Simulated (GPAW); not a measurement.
# Near-edge structure at the Sn K edge of SnS (Fm-3m), part 3 of 3

Aim: the dependence of the Sn K near-edge features of SnS (Fm-3m) on volume.

GPAW 26.7.0; X-ray absorption from dipole matrix elements to empty bands, plane-wave PAW LDA.

So far. Step 4 (Spectrum with FCH, Sn atom 1): The energy difference (zero at 29256 eV) isn't read as a photon energy: for so heavy an absorber the terms left out (the hole's spin, the functional's error) amount to tens of eV or more. Step 6 (Spectrum with FCH, Sn atom 1): Against the first run the r.m.s. difference is 2 %. The highest intensity below 24 eV stays at 2.6 eV.

**8. Spectrum with FCH, Sn atom 1**

Shorter bonds are expected to push antibonding states and scattering resonances up, and longer ones down; the cell is scaled to test that.

Changed against the first core-hole run: volume scale from 1 to 0.97.

xas.py

```python
import numpy as np
from ase import Atoms
from ase.parallel import parprint, paropen
from gpaw import GPAW, PW, FermiDirac, Mixer, MixerDif, setup_paths
from gpaw.test import gen
setup_paths.insert(0, '.')
gen('Sn', name='fch1s', xcname='LDA', corehole=(1, 0, 1), write_xml=True)
from gpaw.mpi import world
world.barrier()

atoms = Atoms('Sn4S4',
    cell=[[0, -5.74141014, 0],
     [-5.74141014, 0, 0],
     [0, 0, -5.74141014]],
    scaled_positions=[[0.5, 0.5, 0.5],
     [0, 0.5, 0],
     [0.5, 0, 0],
     [0, 0, 0.5],
     [0, 0, 0],
     [0.5, 0, 0.5],
     [0, 0.5, 0.5],
     [0.5, 0.5, 0]],
    pbc=True)
atoms.calc = calc = GPAW(legacy_gpaw=True, mode=PW(430, force_complex_dtype=True), xc='LDA', setups={0: 'fch1s'},
    kpts={'size': (3, 3, 3), 'gamma': True}, occupations=FermiDirac(0.02),
    charge=0, mixer=Mixer(0.1, 5, 50), maxiter=150,
    convergence={'density': 0.0001, 'eigenstates': 1e-6}, txt='scf.txt')
energy = atoms.get_potential_energy() + calc.get_reference_energy()
ef = calc.get_fermi_level()
out = dict(energy=energy, fermi=ef, forces=atoms.get_forces().tolist())
parprint(f'all-electron energy {energy:.4f} eV, Fermi level {ef:.4f} eV')
ev = np.array([[calc.get_eigenvalues(k, s) for k in range(len(calc.get_ibz_k_points()))] for s in range(calc.get_number_of_spins())])
out['homo'], out['lumo'], out['counts'] = ev[ev < ef].max(), ev[ev > ef].min(), sorted(set((ev < ef).sum((0, 2)).tolist()))
out['filled'] = (ev[:, 0] < ef).sum(1).tolist()

from ase.units import Ha
from gpaw.xas import dipole_matrix_elements
nb = int(calc.get_number_of_electrons() / 2) + 115
top, nb = nb, nb + 8 + nb // 12
nscf = calc.fixed_density(kpts={'size': (4, 4, 4), 'gamma': True}, nbands=nb,
    convergence={'bands': top, 'eigenstates': 5e-3}, maxiter=60, txt='nscf.txt')
cell = atoms.cell.array
ops = [cell.T @ U.T @ np.linalg.inv(cell.T) for U in nscf.wfs.kd.symmetry.op_scc]
filled = [40]  # bands filled in the ground state, by spin
E = np.arange(-6, 34, 0.1)
fwhm = np.interp(E, [4, 25], [8.49, 8.49])
Y, X, zero, highest = 0, 0, 1e9, 1e9
for spin in range(nscf.get_number_of_spins()):
    wfs = nscf.wfs
    mine = wfs.bd.get_slice()  # this rank's bands
    A = dipole_matrix_elements(wfs.setups[0])
    eps = np.zeros((wfs.kd.nibzkpts, nb))
    d = np.zeros((3, A.shape[1], wfs.kd.nibzkpts, nb), complex)
    for kpt in wfs.kpt_u:
        if kpt.s == spin and 0 in kpt.P_ani:
            eps[kpt.k, mine] = kpt.eps_n * Ha
            d[:, :, kpt.k, mine] = (kpt.weight * wfs.nspins / 2) ** 0.5 * np.inner(A, kpt.P_ani[0])
    world.sum(eps)
    world.sum(d)
    T = np.einsum('amkn,bmkn->abkn', d, d.conj()).real
    T = sum(np.einsum('ai,ijkn,bj->abkn', R, T, R) for R in ops) / len(ops)
    empty = np.ones_like(eps, bool) & (np.arange(nb) >= filled[spin])
    zero, highest = min(zero, eps[empty].min()), min(highest, eps[:, top - 1].min())
    lines = [(eps, T, empty)] if spin == 0 else lines + [(eps, T, empty)]
for eps, T, empty in lines:
    f = np.einsum('aakn->akn', T).reshape(3, -1)
    x = eps.ravel() - zero
    w = np.interp(x, E, fwhm) / 2.35482
    g = np.exp(-0.5 * ((E[:, None] - x) / w) ** 2) / (w * (2 * np.pi) ** 0.5)
    Y = Y + (f * empty.ravel()) @ g.T
    X = X + (f * ~empty.ravel()) @ g.T
out.update(E=E.round(2).tolist(), xas=Y.tolist(), xes=X.tolist(), zero=zero, valid=highest - zero, nk=len(eps), nb=nb)
for i in range(0, len(E), 10):
    parprint(f'{E[i]:7.2f}', *(f'{v:10.3e}' for v in Y[:, i]))
import json
with paropen('out.json', 'w') as f:
    json.dump(out, f)
```

On the command line:

```
OMP_NUM_THREADS=1 mpirun -n 4 gpaw python xas.py
```

Numbers of over 12 decimals in the logs are rounded to 6 here.

Log:

```text
Input parameters:
  convergence: {density: 0.0001,
                eigenstates: 1e-06}
  kpts: {gamma: True,
         size: (3, 3, 3)}
  maxiter: 150
  mixer: {backend: pulay,
          beta: 0.1,
          method: separate,
          nmaxold: 5,
          weight: 50}
  mode: {ecut: 430.0,
         force_complex_dtype: True,
         name: pw}
  occupations: {fixmagmom: False,
                name: fermi-dirac,
[...]
*d    :    -0.556882
--------------------------------

Diagonalizing with gridspacing h=0.050

state   all-electron     PAW
-------------------------------
5s:      -0.761474    -0.762236
5p:      -0.450294    -0.451667
4d:      -1.556882    -1.557625
*f:                   -0.025424
-------------------------------
all-electron energy -685551.7772 eV, Fermi level 6.3308 eV
[...]
32.00  1.497e-08  1.497e-08  1.497e-08
  33.00  1.449e-08  1.449e-08  1.449e-08
[key lines of the parts left out:]
Converged after 12 iterations.
Dipole moment: (-0.000000, -0.000000, -0.000000) |e|*Ang
Free energy:    -55.611934
Fermi level: 6.33078
```

The job ended after 27 s (4 MPI ranks of Intel Xeon Platinum 8488C (Sapphire Rapids), shared host; peak memory 0.28 GiB; 1.8 min of CPU time).

| E (eV) | first run | this run |
| --- | --- | --- |
| -2.0 | 0.77 | 0.75 |
| -1.0 | 0.99 | 0.97 |
| 0.0 | 1.19 | 1.17 |
| 1.0 | 1.34 | 1.33 |
| 2.0 | 1.43 | 1.41 |
| 3.0 | 1.43 | 1.42 |
| 4.0 | 1.36 | 1.36 |
| 5.0 | 1.24 | 1.25 |
| 6.0 | 1.10 | 1.11 |
| 7.0 | 0.98 | 0.99 |
| 8.0 | 0.89 | 0.90 |
| 9.0 | 0.83 | 0.84 |
| 10.0 | 0.81 | 0.81 |
| 11.0 | 0.81 | 0.82 |
| 12.0 | 0.83 | 0.83 |
| 13.0 | 0.85 | 0.85 |
| 14.0 | 0.87 | 0.86 |
| 15.0 | 0.87 | 0.87 |
| 16.0 | 0.87 | 0.87 |
| 17.0 | 0.85 | 0.85 |
| 18.0 | 0.83 | 0.83 |
| 19.0 | 0.81 | 0.81 |
| 20.0 | 0.80 | 0.79 |
| 21.0 | 0.79 | 0.78 |
| 22.0 | 0.80 | 0.79 |
| 23.0 | 0.82 | 0.80 |
| 24.0 | 0.84 | 0.82 |
| 25.0 | 0.87 | 0.85 |
| 26.0 | 0.89 | 0.87 |
| 27.0 | 0.90 | 0.89 |
| 28.0 | 0.91 | 0.90 |
| 29.0 | 0.92 | 0.90 |
| 30.0 | 0.92 | 0.90 |
| 31.0 | 0.92 | 0.89 |

Against the first run the r.m.s. difference is 1 %. The highest intensity below 24 eV stays at 2.6 eV.

The photon energy of the zero moves by +0.01 eV.

**9. Supercell without a hole, the energy reference**

The cell changes for the next run, so it gets a reference energy of its own.

The cell differs from the one that the last finished run ended in (a 5.741 → 5.857 Å, b 5.741 → 5.857 Å, c 5.741 → 5.857 Å).

scf.py

```python
import numpy as np
from ase import Atoms
from ase.parallel import parprint, paropen
from gpaw import GPAW, PW, FermiDirac, Mixer, MixerDif, setup_paths
from gpaw.test import gen
setup_paths.insert(0, '.')
gen('Sn', name='nch1s', xcname='LDA', corehole=(1, 0, 0), write_xml=True)
from gpaw.mpi import world
world.barrier()

atoms = Atoms('Sn4S4',
    cell=[[0, -5.85742948, 0],
     [-5.85742948, 0, 0],
     [0, 0, -5.85742948]],
    scaled_positions=[[0.5, 0.5, 0.5],
     [0, 0.5, 0],
     [0.5, 0, 0],
     [0, 0, 0.5],
     [0, 0, 0],
     [0.5, 0, 0.5],
     [0, 0.5, 0.5],
     [0.5, 0.5, 0]],
    pbc=True)
atoms.calc = calc = GPAW(legacy_gpaw=True, mode=PW(430, force_complex_dtype=True), xc='LDA', setups={0: 'nch1s'},
    kpts={'size': (3, 3, 3), 'gamma': True}, occupations=FermiDirac(0.02),
    charge=0, mixer=Mixer(0.1, 5, 50), maxiter=150,
    convergence={'density': 0.0001, 'eigenstates': 1e-6}, txt='scf.txt')
energy = atoms.get_potential_energy() + calc.get_reference_energy()
ef = calc.get_fermi_level()
out = dict(energy=energy, fermi=ef, forces=atoms.get_forces().tolist())
parprint(f'all-electron energy {energy:.4f} eV, Fermi level {ef:.4f} eV')
ev = np.array([[calc.get_eigenvalues(k, s) for k in range(len(calc.get_ibz_k_points()))] for s in range(calc.get_number_of_spins())])
out['homo'], out['lumo'], out['counts'] = ev[ev < ef].max(), ev[ev > ef].min(), sorted(set((ev < ef).sum((0, 2)).tolist()))
out['filled'] = (ev[:, 0] < ef).sum(1).tolist()
import json
with paropen('out.json', 'w') as f:
    json.dump(out, f)
```

On the command line:

```
OMP_NUM_THREADS=1 mpirun -n 4 gpaw python scf.py
```

Log:

```text
Input parameters:
  convergence: {density: 0.0001,
                eigenstates: 1e-06}
  kpts: {gamma: True,
         size: (3, 3, 3)}
  maxiter: 150
  mixer: {backend: pulay,
          beta: 0.1,
          method: separate,
          nmaxold: 5,
          weight: 50}
  mode: {ecut: 430.0,
         force_complex_dtype: True,
         name: pw}
  occupations: {fixmagmom: False,
                name: fermi-dirac,
[...]
*s    :     0.603157
5p(2) :    -0.142200     1.024228
*p    :     0.857800
4d(10):    -0.952163     0.215312
*d    :     0.047837
--------------------------------

Diagonalizing with gridspacing h=0.050

state   all-electron     PAW
-------------------------------
5s:      -0.396843    -0.397377
5p:      -0.142200    -0.142842
4d:      -0.952163    -0.953074
*f:                    0.066259
-------------------------------
all-electron energy -714801.7475 eV, Fermi level 5.8461 eV
[key lines of the parts left out:]
Converged after 9 iterations.
Dipole moment: (0.000000, -0.000000, 0.000000) |e|*Ang
Free energy:    -41.064442
Fermi level: 5.84611
```

It took 7.3 s on 4 MPI ranks; peak memory 0.23 GiB.

Reference energy: -714801.748 eV with the cores included.

**10. Spectrum with FCH, Sn atom 1**

Shorter bonds are expected to push antibonding states and scattering resonances up, and longer ones down; the cell is scaled to test that.

Changed against the first core-hole run: volume scale from 1 to 1.03.

xas.py: that of step 8 with these lines changed.

```diff
@@ -11,5 +11,5 @@
 atoms = Atoms('Sn4S4',
-    cell=[[0, -5.74141014, 0],
-     [-5.74141014, 0, 0],
-     [0, 0, -5.74141014]],
+    cell=[[0, -5.85742948, 0],
+     [-5.85742948, 0, 0],
+     [0, 0, -5.85742948]],
     scaled_positions=[[0.5, 0.5, 0.5],
@@ -37,3 +37,3 @@
 from gpaw.xas import dipole_matrix_elements
-nb = int(calc.get_number_of_electrons() / 2) + 115
+nb = int(calc.get_number_of_electrons() / 2) + 122
 top, nb = nb, nb + 8 + nb // 12
```

On the command line:

```
OMP_NUM_THREADS=1 mpirun -n 4 gpaw python xas.py
```

Log:

```text
Input parameters:
  convergence: {density: 0.0001,
                eigenstates: 1e-06}
  kpts: {gamma: True,
         size: (3, 3, 3)}
  maxiter: 150
  mixer: {backend: pulay,
          beta: 0.1,
          method: separate,
          nmaxold: 5,
          weight: 50}
  mode: {ecut: 430.0,
         force_complex_dtype: True,
         name: pw}
  occupations: {fixmagmom: False,
                name: fermi-dirac,
[...]
*d    :    -0.556882
--------------------------------

Diagonalizing with gridspacing h=0.050

state   all-electron     PAW
-------------------------------
5s:      -0.761474    -0.762236
5p:      -0.450294    -0.451667
4d:      -1.556882    -1.557625
*f:                   -0.025424
-------------------------------
all-electron energy -685550.7315 eV, Fermi level 5.5563 eV
[...]
32.00  1.558e-08  1.558e-08  1.558e-08
  33.00  1.527e-08  1.527e-08  1.527e-08
[key lines of the parts left out:]
Converged after 13 iterations.
Dipole moment: (0.000000, 0.000000, 0.000000) |e|*Ang
Free energy:    -54.566204
Fermi level: 5.55630
```

It took 31 s on 4 MPI ranks; peak memory 0.29 GiB.

| E (eV) | first run | this run |
| --- | --- | --- |
| -2.0 | 0.77 | 0.78 |
| -1.0 | 0.99 | 1.01 |
| 0.0 | 1.19 | 1.21 |
| 1.0 | 1.34 | 1.36 |
| 2.0 | 1.43 | 1.44 |
| 3.0 | 1.43 | 1.43 |
| 4.0 | 1.36 | 1.35 |
| 5.0 | 1.24 | 1.23 |
| 6.0 | 1.10 | 1.09 |
| 7.0 | 0.98 | 0.97 |
| 8.0 | 0.89 | 0.88 |
| 9.0 | 0.83 | 0.82 |
| 10.0 | 0.81 | 0.81 |
| 11.0 | 0.81 | 0.81 |
| 12.0 | 0.83 | 0.83 |
| 13.0 | 0.85 | 0.85 |
| 14.0 | 0.87 | 0.87 |
| 15.0 | 0.87 | 0.87 |
| 16.0 | 0.87 | 0.87 |
| 17.0 | 0.85 | 0.85 |
| 18.0 | 0.83 | 0.83 |
| 19.0 | 0.81 | 0.81 |
| 20.0 | 0.80 | 0.81 |
| 21.0 | 0.79 | 0.81 |
| 22.0 | 0.80 | 0.82 |
| 23.0 | 0.82 | 0.84 |
| 24.0 | 0.84 | 0.86 |
| 25.0 | 0.87 | 0.88 |
| 26.0 | 0.89 | 0.90 |
| 27.0 | 0.90 | 0.91 |
| 28.0 | 0.91 | 0.92 |
| 29.0 | 0.92 | 0.93 |
| 30.0 | 0.92 | 0.93 |
| 31.0 | 0.92 | 0.93 |

Against the first run the r.m.s. difference is 1 %. The highest intensity below 24 eV goes from 2.6 eV (1.44) to 2.4 eV (1.44).

The photon energy of the zero moves by -0.01 eV.

**11. Supercell without a hole, the energy reference**

The cell changes for the next run, so it gets a reference energy of its own.

The cell differs from the one that the last finished run ended in (a 5.857 → 5.914 Å, b 5.857 → 5.914 Å, c 5.857 → 5.914 Å).

scf.py: that of step 9 with these lines changed.

```diff
@@ -11,5 +11,5 @@
 atoms = Atoms('Sn4S4',
-    cell=[[0, -5.85742948, 0],
-     [-5.85742948, 0, 0],
-     [0, 0, -5.85742948]],
+    cell=[[0, -5.91375437, 0],
+     [-5.91375437, 0, 0],
+     [0, 0, -5.91375437]],
     scaled_positions=[[0.5, 0.5, 0.5],
```

On the command line:

```
OMP_NUM_THREADS=1 mpirun -n 4 gpaw python scf.py
```

Log:

```text
Input parameters:
  convergence: {density: 0.0001,
                eigenstates: 1e-06}
  kpts: {gamma: True,
         size: (3, 3, 3)}
  maxiter: 150
  mixer: {backend: pulay,
          beta: 0.1,
          method: separate,
          nmaxold: 5,
          weight: 50}
  mode: {ecut: 430.0,
         force_complex_dtype: True,
         name: pw}
  occupations: {fixmagmom: False,
                name: fermi-dirac,
[...]
*s    :     0.603157
5p(2) :    -0.142200     1.024228
*p    :     0.857800
4d(10):    -0.952163     0.215312
*d    :     0.047837
--------------------------------

Diagonalizing with gridspacing h=0.050

state   all-electron     PAW
-------------------------------
5s:      -0.396843    -0.397377
5p:      -0.142200    -0.142842
4d:      -0.952163    -0.953074
*f:                    0.066259
-------------------------------
all-electron energy -714801.5231 eV, Fermi level 5.4929 eV
[key lines of the parts left out:]
Converged after 9 iterations.
Dipole moment: (-0.000000, -0.000000, -0.000000) |e|*Ang
Free energy:    -40.840118
Fermi level: 5.49289
```

Elapsed: 7.3 s, on 4 MPI ranks; peak memory 0.24 GiB; 28 s of CPU time.

Reference energy: -714801.523 eV with the cores included.

**12. Spectrum with FCH, Sn atom 1**

Shorter bonds are expected to push antibonding states and scattering resonances up, and longer ones down; the cell is scaled to test that.

Changed against the first core-hole run: volume scale from 1 to 1.06.

xas.py: that of step 10 with these lines changed.

```diff
@@ -11,5 +11,5 @@
 atoms = Atoms('Sn4S4',
-    cell=[[0, -5.85742948, 0],
-     [-5.85742948, 0, 0],
-     [0, 0, -5.85742948]],
+    cell=[[0, -5.91375437, 0],
+     [-5.91375437, 0, 0],
+     [0, 0, -5.91375437]],
     scaled_positions=[[0.5, 0.5, 0.5],
@@ -37,3 +37,3 @@
 from gpaw.xas import dipole_matrix_elements
-nb = int(calc.get_number_of_electrons() / 2) + 122
+nb = int(calc.get_number_of_electrons() / 2) + 126
 top, nb = nb, nb + 8 + nb // 12
```

On the command line:

```
OMP_NUM_THREADS=1 mpirun -n 4 gpaw python xas.py
```

Log:

```text
Input parameters:
  convergence: {density: 0.0001,
                eigenstates: 1e-06}
  kpts: {gamma: True,
         size: (3, 3, 3)}
  maxiter: 150
  mixer: {backend: pulay,
          beta: 0.1,
          method: separate,
          nmaxold: 5,
          weight: 50}
  mode: {ecut: 430.0,
         force_complex_dtype: True,
         name: pw}
  occupations: {fixmagmom: False,
                name: fermi-dirac,
[...]
*d    :    -0.556882
--------------------------------

Diagonalizing with gridspacing h=0.050

state   all-electron     PAW
-------------------------------
5s:      -0.761474    -0.762236
5p:      -0.450294    -0.451667
4d:      -1.556882    -1.557625
*f:                   -0.025424
-------------------------------
all-electron energy -685550.1578 eV, Fermi level 5.2041 eV
[...]
32.00  1.570e-08  1.570e-08  1.570e-08
  33.00  1.540e-08  1.540e-08  1.540e-08
[key lines of the parts left out:]
Converged after 13 iterations.
Dipole moment: (-0.000000, -0.000000, -0.000000) |e|*Ang
Free energy:    -53.992523
Fermi level: 5.20415
```

Wall time 31 s (4 MPI ranks); peak memory 0.29 GiB.

| E (eV) | first run | this run |
| --- | --- | --- |
| -2.0 | 0.77 | 0.80 |
| -1.0 | 0.99 | 1.03 |
| 0.0 | 1.19 | 1.23 |
| 1.0 | 1.34 | 1.38 |
| 2.0 | 1.43 | 1.45 |
| 3.0 | 1.43 | 1.43 |
| 4.0 | 1.36 | 1.35 |
| 5.0 | 1.24 | 1.22 |
| 6.0 | 1.10 | 1.08 |
| 7.0 | 0.98 | 0.96 |
| 8.0 | 0.89 | 0.87 |
| 9.0 | 0.83 | 0.82 |
| 10.0 | 0.81 | 0.80 |
| 11.0 | 0.81 | 0.81 |
| 12.0 | 0.83 | 0.83 |
| 13.0 | 0.85 | 0.85 |
| 14.0 | 0.87 | 0.87 |
| 15.0 | 0.87 | 0.87 |
| 16.0 | 0.87 | 0.87 |
| 17.0 | 0.85 | 0.85 |
| 18.0 | 0.83 | 0.83 |
| 19.0 | 0.81 | 0.82 |
| 20.0 | 0.80 | 0.81 |
| 21.0 | 0.79 | 0.82 |
| 22.0 | 0.80 | 0.83 |
| 23.0 | 0.82 | 0.85 |
| 24.0 | 0.84 | 0.88 |
| 25.0 | 0.87 | 0.90 |
| 26.0 | 0.89 | 0.91 |
| 27.0 | 0.90 | 0.92 |
| 28.0 | 0.91 | 0.93 |
| 29.0 | 0.92 | 0.94 |
| 30.0 | 0.92 | 0.94 |
| 31.0 | 0.92 | 0.94 |

Against the first run the r.m.s. difference is 2 %. The highest intensity below 24 eV goes from 2.6 eV (1.44) to 2.4 eV (1.45).

The photon energy of the zero moves by -0.02 eV.

**13. The volumes side by side**

| volume | nearest distance (Å) | shift of the zero (eV) | maximum 1 (eV above own zero) | maximum 2 (eV above own zero) |
| --- | --- | --- | --- | --- |
| 0.94 | 2.841 | +0.03 | 2.6 | 15.2 |
| 0.97 | 2.871 | +0.01 | 2.6 | 15.0 |
| 1 | 2.900 | +0.00 | 2.6 | 15.0 |
| 1.03 | 2.929 | -0.01 | 2.4 | 15.0 |
| 1.06 | 2.957 | -0.02 | 2.4 | 14.8 |

The curves, each shifted by its zero's change so that they share one photon-energy axis, counted from the zero at V × 1:

| E (eV) | V × 0.94 | V × 0.97 | V × 1 | V × 1.03 | V × 1.06 |
| --- | --- | --- | --- | --- | --- |
| -2.0 | 0.72 | 0.75 | 0.77 | 0.79 | 0.80 |
| -1.0 | 0.94 | 0.96 | 0.99 | 1.01 | 1.03 |
| 0.0 | 1.14 | 1.17 | 1.19 | 1.21 | 1.23 |
| 1.0 | 1.30 | 1.32 | 1.34 | 1.36 | 1.38 |
| 2.0 | 1.39 | 1.41 | 1.43 | 1.44 | 1.45 |
| 3.0 | 1.41 | 1.42 | 1.43 | 1.43 | 1.43 |
| 4.0 | 1.36 | 1.36 | 1.36 | 1.35 | 1.35 |
| 5.0 | 1.25 | 1.25 | 1.24 | 1.23 | 1.22 |
| 6.0 | 1.13 | 1.12 | 1.10 | 1.09 | 1.08 |
| 7.0 | 1.01 | 0.99 | 0.98 | 0.97 | 0.96 |
| 8.0 | 0.91 | 0.90 | 0.89 | 0.88 | 0.87 |
| 9.0 | 0.85 | 0.84 | 0.83 | 0.82 | 0.82 |
| 10.0 | 0.82 | 0.82 | 0.81 | 0.81 | 0.80 |
| 11.0 | 0.82 | 0.82 | 0.81 | 0.81 | 0.81 |
| 12.0 | 0.83 | 0.83 | 0.83 | 0.83 | 0.83 |
| 13.0 | 0.85 | 0.85 | 0.85 | 0.85 | 0.85 |
| 14.0 | 0.86 | 0.86 | 0.87 | 0.87 | 0.87 |
| 15.0 | 0.87 | 0.87 | 0.87 | 0.87 | 0.87 |
| 16.0 | 0.87 | 0.87 | 0.87 | 0.87 | 0.87 |
| 17.0 | 0.85 | 0.85 | 0.85 | 0.85 | 0.85 |
| 18.0 | 0.83 | 0.83 | 0.83 | 0.83 | 0.83 |
| 19.0 | 0.81 | 0.81 | 0.81 | 0.81 | 0.82 |
| 20.0 | 0.78 | 0.79 | 0.80 | 0.81 | 0.81 |
| 21.0 | 0.77 | 0.78 | 0.79 | 0.81 | 0.82 |
| 22.0 | 0.77 | 0.79 | 0.80 | 0.82 | 0.83 |
| 23.0 | 0.78 | 0.80 | 0.82 | 0.84 | 0.85 |
| 24.0 | 0.80 | 0.82 | 0.84 | 0.86 | 0.88 |
| 25.0 | 0.83 | 0.85 | 0.87 | 0.88 | 0.90 |
| 26.0 | 0.85 | 0.87 | 0.89 | 0.90 | 0.91 |
| 27.0 | 0.87 | 0.89 | 0.90 | 0.91 | 0.92 |
| 28.0 | 0.88 | 0.90 | 0.91 | 0.92 | 0.93 |
| 29.0 | 0.89 | 0.90 | 0.92 | 0.93 | 0.94 |
| 30.0 | 0.89 | 0.90 | 0.92 | 0.93 | 0.94 |

**14. Results**

| Property | Result |
| --- | --- |
| absorber and edge | Sn K, atom 1 of the ground-state input (counted from 1) |
| surroundings | 6 S at 2.90 Å (octahedral, site symmetry m-3m) |
| highest intensity below 24 eV | 2.6 eV above the zero, height 1.44 |

In words: From V × 0.94 to V × 1.06 the nearest distance grows by 0.116 Å and the zero moves by -0.05 eV. Above their own zero, the maxima move from 2.6 to 2.4 eV and from 15.2 to 14.8 eV. The Sn K edge of atom 1, with 6 S at 2.90 Å (octahedral, site symmetry m-3m), has its highest intensity of the first 24 eV at 2.6 eV above the zero, 1.4 times the mean level of the first 20 eV (Gaussian full width 8.49 eV). The script folds with a Gaussian, whereas the core hole's own line is a Lorentzian, so the onset is too steep and the first peak too high. The gap reads 0.88 to 2.01 eV on different meshes, so it is partly a figure of the sampling, and the zero with it. The holes are only 5.8 Å apart, so the shape is probably not converged with cell size; no larger cell was run here. The structure is a published determination, not relaxed.

[Banner, clock and machine lines of the logs are left out without a mark of their own.]

[Logs are printed without paths, hosts, clocks, repeated set-up lines and the standing remarks that a program may print on its own settings, such as how far it seeks lower states.]

[Hosts, paths, dates, database ids (printed as entryN), source tags and the programs' standing remarks are cut or masked in the printed files.]

[Lists of maxima count a maximum above −3 eV only where it reaches 4 % of the highest in the window and stands out from its surroundings by 2 % of it (1.5 % where it reaches 55 %); shoulders and weaker maxima are passed over, and of the rest the first, up to two pre-edge ones and the few strongest are named.]
